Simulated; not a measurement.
# CoSb2O6: parallel and opposed starts, part 2 of 2

A self-consistent run ends on one state, which hangs on the start. Several orders of CoSb2O6 are therefore started and their energies compared.

Plane-wave spin-polarised DFT; first run at PBEsol with U = 3.5 eV on Co d; each input names its own settings.

So far, largest site moment (μB): step 2 (order 1, typed as ferro ++) 2.55; step 4 (order 3, typed as antiferro +−) 2.55; step 5 (start 4: antiferro q=(0,1/2,0) +−+−) 2.54; step 6 (order 5, typed as antiferro q=(0,0,1/2) +−+−) 2.55; step 7 (run 6 (ferro ++)) 2.55.

### 8. Order 7, typed as antiferro q=(1/2,1/2,0) +−+−

An open shell under U can end in several orbital states, so this order is run again from the occupation matrices of the lowest run so far.

File input.yaml:

```yaml
crystal:
  lattice:
    - [9.299, 0.0, 0.0]
    - [4.6495, 4.6495, 0.0]
    - [0.0, 0.0, 9.2763]
  atoms:
    - { symbol: Co, position: [0.0, 0.0, 0.0], spin: 3.0 }
    - { symbol: Co, position: [0.5, 0.0, 0.0], spin: -3.0 }
    - { symbol: Co, position: [0.0, 0.5, 0.5], spin: 3.0 }
    - { symbol: Co, position: [0.5, 0.5, 0.5], spin: -3.0 }
    - { symbol: Sb, position: [0.0, 0.0, 0.3358] }
    - { symbol: Sb, position: [0.5, 0.0, 0.3358] }
    - { symbol: Sb, position: [0.0, 0.5, 0.8358] }
    - { symbol: Sb, position: [0.5, 0.5, 0.8358] }
[... 24 atom lines left out ...]
    - { symbol: O, position: [0.0, 0.6918, 0.0] }
    - { symbol: O, position: [0.5, 0.6918, 0.0] }
    - { symbol: O, position: [0.3082, 0.1918, 0.5] }
    - { symbol: O, position: [0.8082, 0.1918, 0.5] }
magnetization:
  spin_polarized: true
kpoints:
  mp_grid: { grid: [3, 6, 4] }
hamiltonian:
  xc: pbesol
  hubbard:
    occupation_matrices:
      a0_more:
        matrix:
          - [0.9898, 0.0, 0.0, 0.0, 0.0015]
          - [0.0, 0.9938, 0.0012, 0.0, 0.0]
          - [0.0, 0.0012, 0.9937, 0.0, 0.0]
          - [0.0, 0.0, 0.0, 0.998, 0.0]
          - [0.0015, 0.0, 0.0, 0.0, 0.9903]
      a0_less:
        matrix:
          - [0.5481, 0.0, 0.0, 0.0002, 0.4127]
          - [0.0, 0.5686, 0.4193, 0.0, 0.0]
          - [0.0, 0.4193, 0.5681, 0.0, 0.0]
          - [0.0002, 0.0, 0.0, 0.0519, 0.0001]
          - [0.4127, 0.0, 0.0, 0.0001, 0.5873]
      a1_more:
        matrix:
          - [0.9898, 0.0, 0.0, 0.0, -0.0015]
          - [0.0, 0.9938, -0.0012, 0.0, 0.0]
          - [0.0, -0.0012, 0.9937, 0.0, 0.0]
          - [0.0, 0.0, 0.0, 0.998, 0.0]
          - [-0.0015, 0.0, 0.0, 0.0, 0.9903]
      a1_less:
        matrix:
          - [0.5481, 0.0, 0.0, 0.0002, -0.4127]
          - [0.0, 0.5686, -0.4193, 0.0, 0.0]
          - [0.0, -0.4193, 0.5681, 0.0, 0.0]
          - [0.0002, 0.0, 0.0, 0.0519, -0.0001]
          - [-0.4127, 0.0, 0.0, -0.0001, 0.5873]
    sites:
      - { site: 0, l: d, u_eff: 3.5, starting_ns: [{ spin: up, occupation_matrix: a0_more }, { spin: down, occupation_matrix: a0_less }] }
      - { site: 1, l: d, u_eff: 3.5, starting_ns: [{ spin: up, occupation_matrix: a0_less }, { spin: down, occupation_matrix: a0_more }] }
      - { site: 2, l: d, u_eff: 3.5, starting_ns: [{ spin: up, occupation_matrix: a1_more }, { spin: down, occupation_matrix: a1_less }] }
      - { site: 3, l: d, u_eff: 3.5, starting_ns: [{ spin: up, occupation_matrix: a1_less }, { spin: down, occupation_matrix: a1_more }] }
    projectors: ortho-atomic
scf:
  occupations: { method: fermi_dirac, width: 0.05 }
  lower_state_search: "off"
checkpoint:
  write: ground.run
  compress: false
  write_wavefunctions: false
  write_every: 100000
```

Command:

```
> dft run input.yaml --threads 32 --pin off --max-ram 92160MiB --backend cuda --events-out ev --progress --plain --runs-dir out --max-vram 78GiB
```

It took 4.3 s on 1 × NVIDIA GB200 with 32 threads of Arm Neoverse V2, shared host; peak memory 1.9 GiB.

The run ends antiferromagnetic, with moments up to 2.55 μB, 0.0818 meV an atom above the first run in free energy.

It ends on the same state as the earlier run of this order.

### 9. Run 8 (antiferro +−)

The same order again, its shells started from the orbital state of the lowest run.

File input.yaml:

```yaml
crystal:
  lattice:
    - [4.6495, 0.0, 0.0]
    - [0.0, 4.6495, 0.0]
    - [0.0, 0.0, 9.2763]
  atoms:
    - { symbol: Co, position: [0.0, 0.0, 0.0], spin: 3.0 }
    - { symbol: Co, position: [0.5, 0.5, 0.5], spin: -3.0 }
    - { symbol: Sb, position: [0.0, 0.0, 0.3358] }
    - { symbol: Sb, position: [0.5, 0.5, 0.8358] }
    - { symbol: Sb, position: [0.5, 0.5, 0.1642] }
    - { symbol: Sb, position: [0.0, 0.0, 0.6642] }
    - { symbol: O, position: [0.3026, 0.3026, 0.3264] }
    - { symbol: O, position: [0.1974, 0.8026, 0.8264] }
    - { symbol: O, position: [0.6974, 0.6974, 0.3264] }
    - { symbol: O, position: [0.8026, 0.1974, 0.8264] }
    - { symbol: O, position: [0.8026, 0.1974, 0.1736] }
    - { symbol: O, position: [0.6974, 0.6974, 0.6736] }
    - { symbol: O, position: [0.1974, 0.8026, 0.1736] }
    - { symbol: O, position: [0.3026, 0.3026, 0.6736] }
    - { symbol: O, position: [0.3082, 0.3082, 0.0] }
    - { symbol: O, position: [0.1918, 0.8082, 0.5] }
    - { symbol: O, position: [0.6918, 0.6918, 0.0] }
    - { symbol: O, position: [0.8082, 0.1918, 0.5] }
magnetization:
  spin_polarized: true
kpoints:
  mp_grid: { grid: [6, 6, 4] }
hamiltonian:
  xc: pbesol
  hubbard:
    occupation_matrices:
      a0_more:
        matrix:
          - [0.9898, 0.0, 0.0, 0.0, 0.0015]
          - [0.0, 0.9938, 0.0012, 0.0, 0.0]
          - [0.0, 0.0012, 0.9937, 0.0, 0.0]
          - [0.0, 0.0, 0.0, 0.998, 0.0]
          - [0.0015, 0.0, 0.0, 0.0, 0.9903]
      a0_less:
        matrix:
          - [0.5481, 0.0, 0.0, 0.0002, 0.4127]
          - [0.0, 0.5686, 0.4193, 0.0, 0.0]
          - [0.0, 0.4193, 0.5681, 0.0, 0.0]
          - [0.0002, 0.0, 0.0, 0.0519, 0.0001]
          - [0.4127, 0.0, 0.0, 0.0001, 0.5873]
      a1_more:
        matrix:
          - [0.9898, 0.0, 0.0, 0.0, -0.0015]
          - [0.0, 0.9938, -0.0012, 0.0, 0.0]
          - [0.0, -0.0012, 0.9937, 0.0, 0.0]
          - [0.0, 0.0, 0.0, 0.998, 0.0]
          - [-0.0015, 0.0, 0.0, 0.0, 0.9903]
      a1_less:
        matrix:
          - [0.5481, 0.0, 0.0, 0.0002, -0.4127]
          - [0.0, 0.5686, -0.4193, 0.0, 0.0]
          - [0.0, -0.4193, 0.5681, 0.0, 0.0]
          - [0.0002, 0.0, 0.0, 0.0519, -0.0001]
          - [-0.4127, 0.0, 0.0, -0.0001, 0.5873]
    sites:
      - { site: 0, l: d, u_eff: 3.5, starting_ns: [{ spin: up, occupation_matrix: a0_more }, { spin: down, occupation_matrix: a0_less }] }
      - { site: 1, l: d, u_eff: 3.5, starting_ns: [{ spin: up, occupation_matrix: a1_less }, { spin: down, occupation_matrix: a1_more }] }
    projectors: ortho-atomic
scf:
  occupations: { method: fermi_dirac, width: 0.05 }
  lower_state_search: "off"
checkpoint:
  write: ground.run
  compress: false
  write_wavefunctions: false
  write_every: 100000
```

Run time: 2.8 s. Hardware: 1 × NVIDIA GB200 with 32 threads; peak memory 1.5 GiB; 8.5 s of CPU time.

The run ends antiferromagnetic, with moments up to 2.55 μB, 0.182 meV an atom above the first run in free energy.

It ends on the same state as the earlier run of this order.

### 10. Energies of the orders

Lowest of the starts tried; no proof of the ground state. Ranking, by row:

| typed order | final state | order kept | energy over the lowest (meV an atom) | energy (meV a magnetic atom) | largest moment (μB) | net moment (μB a cell) | atoms |
| --- | --- | --- | --- | --- | --- | --- | --- |
| antiferro q=(0,1/2,0) +-+- | antiferromagnetic | yes | 0 | 0 | 2.541 | 0 | 36 |
| ferro ++ | ferromagnetic | yes | 0.774 | 6.963 | 2.546 | 6 | 18 |
| antiferro q=(0,0,1/2) +-+- | antiferromagnetic | yes | 0.848 | 7.63 | 2.545 | 0 | 36 |
| antiferro q=(1/2,1/2,0) +-+- | antiferromagnetic | yes | 0.855 | 7.699 | 2.545 | 0 | 36 |
| antiferro +- | antiferromagnetic | yes | 0.956 | 8.602 | 2.545 | 0 | 18 |

### 11. Check by the couplings

Couplings from a run on the lowest state (constrained moments), the nearest shells, then any above a tenth of the largest J:

| pair | distance (Å) | mean J (meV) | range within the shell (meV) |
| --- | --- | --- | --- |
| Co–Co | 4.65 | -0.00393 | 0 |
| Co–Co | 5.69 | 0.111 | 0.0051 |
| Co–Co | 6.58 | -0.943 | 1.7 |
| Co–Co | 8.69 | -0.00759 | 0 |
| Co–Co | 9.28 | -0.0364 | 0 |
| Co–Co | 9.30 | 0.00249 | 0 |
| Co–Co | 10.38 | -4.7e-4 | 0 |

With E = −Σ J e·e over ordered pairs, summed pair by pair out to 10.40 Å, the orders cost (meV a magnetic atom):

| typed order | self-consistent | from the couplings |
| --- | --- | --- |
| antiferro q=(0,1/2,0) +-+- | 0.0 | 0.0 |
| ferro ++ | 7.0 | 6.8 |
| antiferro q=(0,0,1/2) +-+- | 7.6 | 7.4 |
| antiferro q=(1/2,1/2,0) +-+- | 7.7 | 7.6 |
| antiferro +- | 8.6 | 8.3 |

### 12. What came out

```
lowest state found                : antiferromagnetic (typed antiferro q=(0,1/2,0) +−+−)
largest site moment in that state : 2.54 μB
net moment a cell in that state   : 0 μB
next state                        : ferromagnetic, 6.96 meV a magnetic atom higher
```

In words: Of the runs that finished, the antiferromagnetic state from the start «antiferro q=(0,1/2,0) +−+−» lies lowest, with moments up to 2.54 μB, 7.0 meV a magnetic atom below the next, a ferromagnetic state. The moments on Co change by no more than 1 % between the orders, so they keep their size. A coupling run on the lowest state with moments reads a negative rotation (-0.49 meV a cell at q = (0.00, 0.00, -0.50) of its cell, a point of a coarse mesh), so another order, collinear or not, may lie lower; for orders in the ranking the self-consistent energies outweigh this reading. The couplings rank the orders as the self-consistent runs do; the largest miss is 0.253 meV, on an order at 8.60 meV.

**Limits.** Only 5 distinct end states were reached, which is no proof of the ground state: further patterns and wavevectors are not in the ranking. The cell is a database entry; whether it is the phase that this substance takes at low temperature was not checked, so the results belong to this structure alone. The program's own search for lower states was off in the run that this rests on.

[Logs and program files are shortened in this print: banners, set-up blocks, solver, clock and traceback lines can be left out without a mark of their own.]

[Logs are printed without paths, hosts, clocks, repeated set-up lines and the standing remarks that a program may print on its own settings, such as how far it seeks lower states.]

[Hosts, paths, dates, database ids (printed as entryN), source tags and the programs' standing remarks are cut or masked in the printed files.]

[Where a cell is said to come from a database of computed structures, the database is the Materials Project.]
